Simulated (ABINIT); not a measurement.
# Pt (Fm-3m): phonons and their coupling to the electrons, part 2 of 5

Aim: phonons of metallic Pt (Fm-3m) and how strongly they couple to the electrons.

ABINIT 10.8.3; DFT LDA, scalar-relativistic, plane waves, PseudoDojo norm-conserving pseudopotentials.

So far. Step 3 (Relaxing the cell and atoms): The volume changes by -2.2 % in this run and stands -2.2 % from the first cell. Step 4 (Ground state): The cell stands at -0.80 GPa: the relaxation ran with a smoothed and higher cutoff, and the difference is a stress of the finite basis. The relaxed cell has a = 3.893 Å (conventional setting).

**5. Linear response at Γ**

At q = 0 one unit cell holds all displacements. The response is solved for single atoms along the cell's directions, and symmetry skips those that follow from others. The crystal is treated as a metal, which screens a static field, so no field response is asked.

The input, dfpt_gamma.abi:

```

# common to the responses
getwfk_filepath "gso_WFK"
kptopt 2
nqpt 1
qpt 0.0 0.0 0.0
asr 0
chneut 0

# displacements
rfphon 1
rfatpol 1 1
rfdir 1 1 1
tolvrs 1.0d-10
prtwf 0
prtpot 1

# basis, mesh and filling
ecut 38.0
ngkpt 12 12 12
nshiftk 1
shiftk 0.0 0.0 0.0
istwfk *1
occopt 7
tsmear 0.01
nband 15
nstep 100
diemac 1000000.0
prtebands 0
prtgsr 0

# cell and atoms
acell 3*1.0 Angstrom
rprim 
    0.0 1.946538978 1.946538978
    1.946538978 0.0 1.946538978
    1.946538978 1.946538978 0.0
ntypat 1
znucl 78
natom 1
typat 1
xred 
    0.0 0.0 0.0
pp_dirpath "./pseudo"
pseudos "Pt.upf"
```

Run with:

```console
$ OMP_NUM_THREADS=1 mpirun -n 8 abinit dfpt_gamma.abi > dfpt_gamma.log
```

Numbers of over 12 decimals in the logs are rounded to 6 here.

dfpt_gamma.abo, the main output file:

```text
[banners, grids, parts of the stress and lines that vanish by symmetry left out]
- input  file    -> dfpt_gamma.abi
- output file    -> dfpt_gamma.abo
- root for input  files -> dfpt_gammai
- root for output files -> dfpt_gammao

 Symmetries : space group Fm -3 m (#225); Bravais cF (face-center cubic)
================================================================================
 Values of the parameters that define the memory need of the present run (RF).
     intxc =       0      iscf =       7    lmnmax =       8     lnmax =       8
     mgfft =      30  mpssoang =       4    mqgrid =    3001     natom =       1
  nloc_mem =       1    nspden =       1   nspinor =       1    nsppol =       1
      nsym =      48    n1xccc =    2501    ntypat =       1    occopt =       7
   xclevel =       1
-    mband =          15        mffmem =           1         mkmem =         109
-   mkqmem =         109        mk1mem =         109           mpw =        1139
      nfft =       27000          nkpt =         868
- my_mband =          15
================================================================================
================================================================================

--------------------------------------------------------------------------------
------------- Echo of variables that govern the present computation ------------
--------------------------------------------------------------------------------
-
- outvars: echo of selected default values
-   iomode0 =  0 , fftalg0 =312 , wfoptalg0 =  0
-
- outvars: echo of global parameters not present in the input file
-  max_nthreads =    1
-
 -outvars: echo values of preprocessed input variables --------
            acell      1.8897261259E+00  1.8897261259E+00  1.8897261259E+00 Bohr
              amu      1.95080000E+02
              asr           0
           chneut           0
             ecut      3.80000000E+01 Hartree
-          fftalg         312
           istwfk        1    0    0    0    0    0    1    0    0    0
                         0    0    0    0    0    0    0    0    0    0
                         0    0    0    0    0    0    0    0    0    0
                         0    0    0    0    0    0    0    0    0    0
                         0    0    0    0    0    0    0    0    0    0
                       outvar_i_n : Printing only first  50 k-points.
              ixc       -1012
              kpt      0.00000000E+00  0.00000000E+00  0.00000000E+00
                       8.33333333E-02  0.00000000E+00  0.00000000E+00
                       1.66666667E-01  0.00000000E+00  0.00000000E+00
                       2.50000000E-01  0.00000000E+00  0.00000000E+00
                       [...]
                       outvar_i_n : Printing only first  50 k-points.
           kptopt           2
         kptrlatt       12    0    0      0   12    0      0    0   12
          kptrlen      6.24249518E+01
P           mkmem         109
P          mkqmem         109
P          mk1mem         109
            natom           1
            nband          15
           nbdbuf           2
            ngfft          30      30      30
             nkpt         868
             nqpt           1
            nstep         100
             nsym          48
           ntypat           1
              occ      2.000000  2.000000  2.000000  2.000000  2.000000  2.000000
                       2.000000  2.000000  2.000000  0.000000  0.000000  0.000000
                       0.000000  0.000000  0.000000
                       2.000000  2.000000  2.000000  2.000000  2.000000  2.000000
                       [...]
                       prtocc : prtvol=0, do not print more k-points.
           occopt           7
        optdriver           1
        prtebands           0
           prtgsr           0
           prtpot           1
            prtwf           0
           rfphon           1
            rprim      0.0000000000E+00  1.9465389780E+00  1.9465389780E+00
                       1.9465389780E+00  0.0000000000E+00  1.9465389780E+00
                       1.9465389780E+00  1.9465389780E+00  0.0000000000E+00
          spgroup         225
           symrel      1  0  0   0  1  0   0  0  1      -1  0  0   0 -1  0   0  0 -1
                       0 -1  1   0 -1  0   1 -1  0       0  1 -1   0  1  0  -1  1  0
                      -1  0  0  -1  0  1  -1  1  0       1  0  0   1  0 -1   1 -1  0
                       0  1 -1   1  0 -1   0  0 -1       0 -1  1  -1  0  1   0  0  1
                       [...]
           tolvrs      1.00000000E-10
            typat      1
              wtk        0.00058    0.00116    0.00116    0.00116    0.00116    0.00116
                         0.00058    0.00116    0.00116    0.00116    0.00116    0.00116
                         0.00116    0.00116    0.00116    0.00116    0.00116    0.00116
                         0.00116    0.00116    0.00116    0.00116    0.00116    0.00116
                       [...]
                       outvars : Printing only first  50 k-points.
            znucl       78.00000

================================================================================

 chkinp: Checking input parameters for consistency.

================================================================================
== DATASET  1 ==================================================================
-   mpi_nproc: 8, omp_nthreads: 1 (-1 if OMP is not activated)

--- !DatasetInfo
iteration_state: {dtset: 1, }
dimensions: {natom: 1, nkpt: 868, mband: 15, nsppol: 1, nspinor: 1, nspden: 1, mpw: 1139, }
cutoff_energies: {ecut:  38.0, pawecutdg:  -1.0, }
electrons: {nelect:   1.80000000E+01, charge:   0.00000000E+00, occopt:   7.00000000E+00, tsmear:   1.00000000E-02, }
meta: {optdriver: 1, rfphon: 1, }
...

 mkfilename: getwfk from: gso_WFK

 Real(R)+Recip(G) space primitive vectors, cartesian coordinates (Bohr,Bohr^-1):
 R(1)=  0.0000000  3.6784256  3.6784256  G(1)= -0.1359277  0.1359277  0.1359277
 R(2)=  3.6784256  0.0000000  3.6784256  G(2)=  0.1359277 -0.1359277  0.1359277
 R(3)=  3.6784256  3.6784256  0.0000000  G(3)=  0.1359277  0.1359277 -0.1359277
 Unit cell volume ucvol=  9.9544189E+01 bohr^3
 Angles (23,13,12)=  6.00000000E+01  6.00000000E+01  6.00000000E+01 degrees
 setup1 : take into account q-point for computing boxcut.

 getcut: wavevector=  0.0000  0.0000  0.0000  ngfft=  30  30  30
         ecut(hartree)=     38.000   => boxcut(ratio)=   2.08051

--- Pseudopotential description ------------------------------------------------
- pspini: atom type   1  psp file is ./pseudo/Pt.upf

   4.77588339E+02                                ecore*ucvol(ha*bohr**3)
--------------------------------------------------------------------------------

 ==>  initialize data related to q vector <==

 The list of irreducible perturbations for this q vector is:
    1)    idir= 1    ipert=   1

================================================================================

 The perturbation idir=   2  ipert=   1 is
 symmetric of a previously calculated perturbation.
 So, its SCF calculation is not needed.

 The perturbation idir=   3  ipert=   1 is
 symmetric of a previously calculated perturbation.
 So, its SCF calculation is not needed.

--------------------------------------------------------------------------------
 Perturbation wavevector (in red.coord.)   0.000000  0.000000  0.000000
 Perturbation : displacement of atom   1   along direction   1
 Found     4 symmetries that leave the perturbation invariant.
 symkpt : the number of k-points, thanks to the symmetries,
 is reduced to   280 .

--------------------------------------------------------------------------------

--------------------------------------------------------------------------------

 dfpt_looppert : total number of electrons, from k and k+q
  fully or partially occupied states are    1.800000E+01 and    1.800000E+01.
 Initialisation of the first-order wave-functions :
  ireadwf=   0

--- !BeginCycle
iteration_state: {dtset: 1, }
solver: {iscf: 7, nstep: 100, nline: 4, wfoptalg: 0, }
tolerances: {tolvrs: 1.00E-10, }
...

     iter   2DEtotal(Ha)        deltaE(Ha) residm    vres2
-ETOT  1  0.823999     -3.217E+03 1.189E+01 6.158E+02
 ETOT  2  3.75311711474069E-03 -8.202E-01 3.104E-01 2.048E+01
 ETOT  3 -4.72688756593698E-03 -8.480E-03 1.480E-03 4.929E-01
 ETOT  4 -4.94570882796097E-03 -2.188E-04 5.871E-04 1.093E-03
 ETOT  5 -4.94628260588570E-03 -5.738E-07 2.880E-05 4.528E-06
 ETOT  6 -4.94628389373020E-03 -1.288E-09 1.200E-05 1.071E-07
 ETOT  7 -4.94628390191565E-03 -8.185E-12 6.207E-07 1.137E-08
 ETOT  8 -4.94628393511221E-03 -3.320E-11 2.626E-07 1.149E-10
 ETOT  9 -4.94628392920049E-03  5.912E-12 1.376E-08 7.928E-13

 At SCF step    9       vres2   =  7.93E-13 < tolvrs=  1.00E-10 =>converged.
================================================================================

 ----iterations are completed or convergence reached----

 Mean square residual over all n,k,spin=   37.815E-13; max=  13.760E-09

 Thirteen components of 2nd-order total energy (hartree) are
 1,2,3: 0th-order hamiltonian combined with 1st-order wavefunctions
     kin0=   2.66228270E+03 eigvalue=   4.82431487E+01  local=  -1.56007154E+03
 4,5,6: 1st-order hamiltonian combined with 1st and 0th-order wfs
 loc psp =  -4.17767189E+03  Hartree=   9.47482421E+02     xc=  -1.55449687E+02
 note that "loc psp" includes a xc core correction that could be resolved
 7,8,9: eventually, occupation + non-local contributions
    edocc=   2.86847118E+02     enl0=   9.88730317E+02   enl1=  -2.25845707E+03
 1-9 gives the relaxation energy (to be shifted if some occ is /=2.0)
   erelax=  -3.21806448E+03
 10,11,12 Non-relaxation  contributions : frozen-wavefunctions and Ewald
 fr.local=   2.06198973E+03 fr.nonlo=   1.12922618E+03  Ewald=   0.00000000E+00
 13,14 Frozen wf xc core corrections (1) and (2)
 frxc 1  =  -2.80591647E+02  frxc 2 =   3.07435262E+02
 Resulting in :
 2DEtotal=   -0.4946283929E-02 Ha. Also 2DEtotal=   -0.134595242480E+00 eV
    (2DErelax=   -3.2180644804E+03 Ha. 2DEnonrelax=    3.2180595341E+03 Ha)
    (  non-var. 2DEtotal :   -4.9464484095E-03 Ha)

================================================================================

 ---- first-order wavefunction calculations are completed ----

 ==> Compute Derivative Database <==

  2nd-order matrix (non-cartesian coordinates, masses not included,
   asr not included )
     j1       j2             matrix element
  dir pert dir pert     real part     imaginary part

   1    1   1    1        -0.0049464495         0.0000000000
   1    1   2    1        -0.0024732247         0.0000000000
   1    1   3    1        -0.0024732247         0.0000000000
   1    1   2    3         0.0000000000         0.0000000000
   1    1   3    3         0.0000000000         0.0000000000

   2    1   1    1        -0.0024732247         0.0000000000
   2    1   2    1        -0.0049464495         0.0000000000
   2    1   3    1        -0.0024732247         0.0000000000
   2    1   1    3         0.0000000000         0.0000000000
   2    1   3    3         0.0000000000         0.0000000000

   3    1   1    1        -0.0024732247         0.0000000000
   3    1   2    1        -0.0024732247         0.0000000000
   3    1   3    1        -0.0049464495         0.0000000000
   3    1   1    3         0.0000000000         0.0000000000
   3    1   2    3         0.0000000000         0.0000000000

   1    3   2    1         0.0000000000         0.0000000000
   1    3   3    1         0.0000000000         0.0000000000

   2    3   1    1         0.0000000000         0.0000000000
   2    3   3    1         0.0000000000         0.0000000000

   3    3   1    1         0.0000000000         0.0000000000
   3    3   2    1         0.0000000000         0.0000000000

  Dynamical matrix, in cartesian coordinates,
   if specified in the inputs, asr has been imposed
     j1       j2             matrix element
  dir pert dir pert     real part    imaginary part

   1    1   1    1        -0.0001827846         0.0000000000
   1    1   2    1        -0.0000000000         0.0000000000
   1    1   3    1         0.0000000000         0.0000000000

   2    1   1    1         0.0000000000         0.0000000000
   2    1   2    1        -0.0001827846         0.0000000000
   2    1   3    1         0.0000000000         0.0000000000

   3    1   1    1         0.0000000000         0.0000000000
   3    1   2    1         0.0000000000         0.0000000000
   3    1   3    1        -0.0001827846         0.0000000000

  Phonon wavevector (reduced coordinates) :  0.00000  0.00000  0.00000
 Phonon energies in Hartree :
  -2.267166E-05 -2.267166E-05 -2.267166E-05
 Phonon frequencies in cm-1    :
- -4.975855E+00 -4.975855E+00 -4.975855E+00

== END DATASET(S) ==============================================================
================================================================================

 -outvars: echo values of variables after computation
            acell      1.8897261259E+00  1.8897261259E+00  1.8897261259E+00 Bohr
           etotal     -4.9462839292E-03
            fcart      0.0000000000E+00  0.0000000000E+00  0.0000000000E+00
           strten      0.0000000000E+00  0.0000000000E+00  0.0000000000E+00
================================================================================
```

The job ended after 19 s (8 MPI ranks of Arm Neoverse V2, shared host).

With one atom there are acoustic modes alone, which should vanish; they come out at 4.98 cm⁻¹ in size, the error that the sum rule removes later.

**6. Linear response on the mesh**

Linear response treats each wavevector of the 4×4×4 mesh in the unit cell; the first-order potentials are kept for the electron-phonon matrix elements.

The input, dfpt_q.abi:

```
ndtset 7

# wavevectors
qpt1 0.25 0.0 0.0
qpt2 0.5 0.0 0.0
qpt3 0.25 0.25 0.0
qpt4 0.5 0.25 0.0
qpt5 -0.25 0.25 0.0
qpt6 0.5 0.5 0.0
qpt7 -0.25 0.5 0.25

# displacements
getwfk_filepath "gso_WFK"
getwfq_filepath "gso_WFK"
kptopt 3
nqpt 1
rfphon 1
rfatpol 1 1
rfdir 1 1 1
tolvrs 1.0d-10
prtwf 0
prtpot 1

# basis, mesh and filling
ecut 38.0
ngkpt 12 12 12
nshiftk 1
shiftk 0.0 0.0 0.0
istwfk *1
occopt 7
tsmear 0.01
nband 15
nstep 100
diemac 1000000.0
prtebands 0
prtgsr 0

# cell and atoms
acell 3*1.0 Angstrom
rprim 
    0.0 1.946538978 1.946538978
    1.946538978 0.0 1.946538978
    1.946538978 1.946538978 0.0
ntypat 1
znucl 78
natom 1
typat 1
xred 
    0.0 0.0 0.0
pp_dirpath "./pseudo"
pseudos "Pt.upf"
```

Run with:

```console
$ OMP_NUM_THREADS=1 mpirun -n 8 abinit dfpt_q.abi > dfpt_q.log
```

dfpt_q.abo, the main output file:

```text
[banners, grids, parts of the stress and lines that vanish by symmetry left out]
- input  file    -> dfpt_q.abi
- output file    -> dfpt_q.abo
- root for input  files -> dfpt_qi
[...]
DATASET    1 : space group Fm -3 m (#225); Bravais cF (face-center cubic)
[...]
nfft =       27000          nkpt =        1728
[...]
DATASET    2 : space group Fm -3 m (#225); Bravais cF (face-center cubic)
[...]
nfft =       27000          nkpt =        1728
[...]
DATASET    3 : space group Fm -3 m (#225); Bravais cF (face-center cubic)
[...]
nfft =       27000          nkpt =        1728
[...]
DATASET    4 : space group Fm -3 m (#225); Bravais cF (face-center cubic)
[...]
nfft =       27000          nkpt =        1728
[...]
DATASET    5 : space group Fm -3 m (#225); Bravais cF (face-center cubic)
[...]
nfft =       27000          nkpt =        1728
[...]
DATASET    6 : space group Fm -3 m (#225); Bravais cF (face-center cubic)
[...]
nfft =       27000          nkpt =        1728
[...]
DATASET    7 : space group Fm -3 m (#225); Bravais cF (face-center cubic)
[...]
nfft =       27000          nkpt =        1728
[...]
== DATASET  1 ==================================================================
[...]
cutoff_energies: {ecut:  38.0, pawecutdg:  -1.0, }
[...]
Perturbation : displacement of atom   1   along direction   1
[...]
-ETOT  1   5.279114     -3.925E+03 1.298E+01 4.247E+04
 ETOT  2   34.563511013111      2.928E+01 1.594E-01 6.864E+05
 ETOT  3   3.876632     -3.069E+01 6.378E-03 2.199E+04
 ETOT  4   2.801038     -1.076E+00 1.599E-04 7.734E-01
 ETOT  5   2.800821     -2.173E-04 3.718E-06 1.117E+00
[...]
At SCF step   13       vres2   =  5.89E-13 < tolvrs=  1.00E-10 =>converged.
[...]
Perturbation : displacement of atom   1   along direction   2
[...]
-ETOT  1   1.468080     -3.242E+03 1.192E+01 5.756E+02
[...]
At SCF step   11       vres2   =  5.81E-12 < tolvrs=  1.00E-10 =>converged.
[...]
Phonon wavevector (reduced coordinates) :  0.25000  0.00000  0.00000
 Phonon energies in Hartree :
[...]
Phonon frequencies in cm-1    :
-  5.640113E+01  5.640113E+01  1.394628E+02
[...]
== DATASET  2 ==================================================================
[...]
cutoff_energies: {ecut:  38.0, pawecutdg:  -1.0, }
[...]
Perturbation : displacement of atom   1   along direction   1
[...]
-ETOT  1   6.775768     -3.899E+03 1.457E+01 2.026E+02
[...]
At SCF step   12       vres2   =  3.14E-13 < tolvrs=  1.00E-10 =>converged.
[...]
Perturbation : displacement of atom   1   along direction   2
[...]
-ETOT  1   2.622900     -3.266E+03 1.187E+01 5.096E+02
[...]
At SCF step    9       vres2   =  8.60E-11 < tolvrs=  1.00E-10 =>converged.
[...]
Phonon wavevector (reduced coordinates) :  0.50000  0.00000  0.00000
 Phonon energies in Hartree :
[...]
Phonon frequencies in cm-1    :
-  9.526435E+01  9.526435E+01  2.023413E+02
[...]
== DATASET  3 ==================================================================
[...]
cutoff_energies: {ecut:  38.0, pawecutdg:  -1.0, }
[...]
Perturbation : displacement of atom   1   along direction   1
[...]
-ETOT  1   5.811130     -3.723E+03 1.357E+01 4.171E+04
[...]
Phonon wavevector (reduced coordinates) :  0.25000  0.25000  0.00000
 Phonon energies in Hartree :
[...]
Phonon frequencies in cm-1    :
-  8.196394E+01  8.196394E+01  1.436207E+02
[...]
== DATASET  4 ==================================================================
[...]
cutoff_energies: {ecut:  38.0, pawecutdg:  -1.0, }
[...]
Perturbation : displacement of atom   1   along direction   1
[...]
-ETOT  1   6.667576     -3.800E+03 1.405E+01 1.769E+03
[...]
Perturbation : displacement of atom   1   along direction   2
[...]
-ETOT  1   4.144492     -3.476E+03 1.473E+01 1.577E+03
[...]
Perturbation : displacement of atom   1   along direction   3
[...]
-ETOT  1   3.257148     -3.328E+03 1.201E+01 4.249E+02
[...]
Phonon wavevector (reduced coordinates) :  0.50000  0.25000  0.00000
 Phonon energies in Hartree :
[...]
Phonon frequencies in cm-1    :
-  1.113438E+02  1.202718E+02  1.838615E+02
[...]
== DATASET  5 ==================================================================
[...]
cutoff_energies: {ecut:  38.0, pawecutdg:  -1.0, }
[...]
Perturbation : displacement of atom   1   along direction   1
[...]
-ETOT  1   4.303964     -3.553E+03 1.492E+01 2.862E+03
[...]
Perturbation : displacement of atom   1   along direction   3
[...]
-ETOT  1   2.076658     -3.268E+03 1.394E+01 4.983E+02
[...]
Phonon wavevector (reduced coordinates) : -0.25000  0.25000  0.00000
 Phonon energies in Hartree :
[...]
Phonon frequencies in cm-1    :
-  7.982273E+01  1.190684E+02  1.728459E+02
[...]
== DATASET  6 ==================================================================
[...]
cutoff_energies: {ecut:  38.0, pawecutdg:  -1.0, }
[...]
Perturbation : displacement of atom   1   along direction   1
[...]
-ETOT  1   6.298127     -3.676E+03 1.451E+01 1.720E+02
[...]
Phonon wavevector (reduced coordinates) :  0.50000  0.50000  0.00000
 Phonon energies in Hartree :
[...]
Phonon frequencies in cm-1    :
-  1.318481E+02  1.318481E+02  1.965801E+02
[...]
== DATASET  7 ==================================================================
[...]
cutoff_energies: {ecut:  38.0, pawecutdg:  -1.0, }
[...]
Perturbation : displacement of atom   1   along direction   1
[...]
-ETOT  1   4.597589     -3.548E+03 1.450E+01 2.279E+02
[...]
At SCF step   11       vres2   =  6.96E-12 < tolvrs=  1.00E-10 =>converged.
[...]
Perturbation : displacement of atom   1   along direction   2
[...]
-ETOT  1   5.776817     -3.651E+03 1.406E+01 1.290E+02
[...]
ETOT  8   5.078609     -8.231E-11 6.628E-11 4.320E-09
 ETOT  9   5.078609     -2.046E-11 1.111E-12 8.748E-12
 At SCF step    9       vres2   =  8.75E-12 < tolvrs=  1.00E-10 =>converged.
[...]
Phonon wavevector (reduced coordinates) : -0.25000  0.50000  0.25000
 Phonon energies in Hartree :
[...]
Phonon frequencies in cm-1    :
-  1.152105E+02  1.594413E+02  1.594413E+02
[...]
fcart7     0.0000000000E+00  0.0000000000E+00  0.0000000000E+00
       
================================================================================
```

Wall time 22 min (8 MPI ranks).

Read from the output:

| Property | Result |
| --- | --- |
| lowest mode on the q mesh (acoustic ones at the zone centre apart) | 56.4 cm⁻¹ |

Frequencies (cm⁻¹) before the sum rule at the irreducible wavevectors but Γ, which is solved apart; negative means imaginary. Frequencies by wavevector:

| q (fractions) | star | mode 1 | mode 2 | mode 3 |
| --- | --- | --- | --- | --- |
| 0.25 0 0 | 8 | 56.4 | 56.4 | 139.5 |
| 0.5 0 0 | 4 | 95.26 | 95.26 | 202.3 |
| 0.25 0.25 0 | 6 | 81.96 | 81.96 | 143.6 |
| 0.5 0.25 0 | 24 | 111.3 | 120.3 | 183.9 |
| -0.25 0.25 0 | 12 | 79.82 | 119.1 | 172.8 |
| 0.5 0.5 0 | 3 | 131.8 | 131.8 | 196.6 |
| -0.25 0.5 0.25 | 6 | 115.2 | 159.4 | 159.4 |

(Continued in part 3 of 5.)

[Host names and launcher messages were left out of these logs when they were recorded.]

[Logs are printed without paths, hosts, clocks, repeated set-up lines and the standing remarks that a program may print on its own settings, such as how far it seeks lower states.]

[Hosts, paths, dates, database ids (printed as entryN), source tags and the programs' standing remarks are cut or masked in the printed files.]
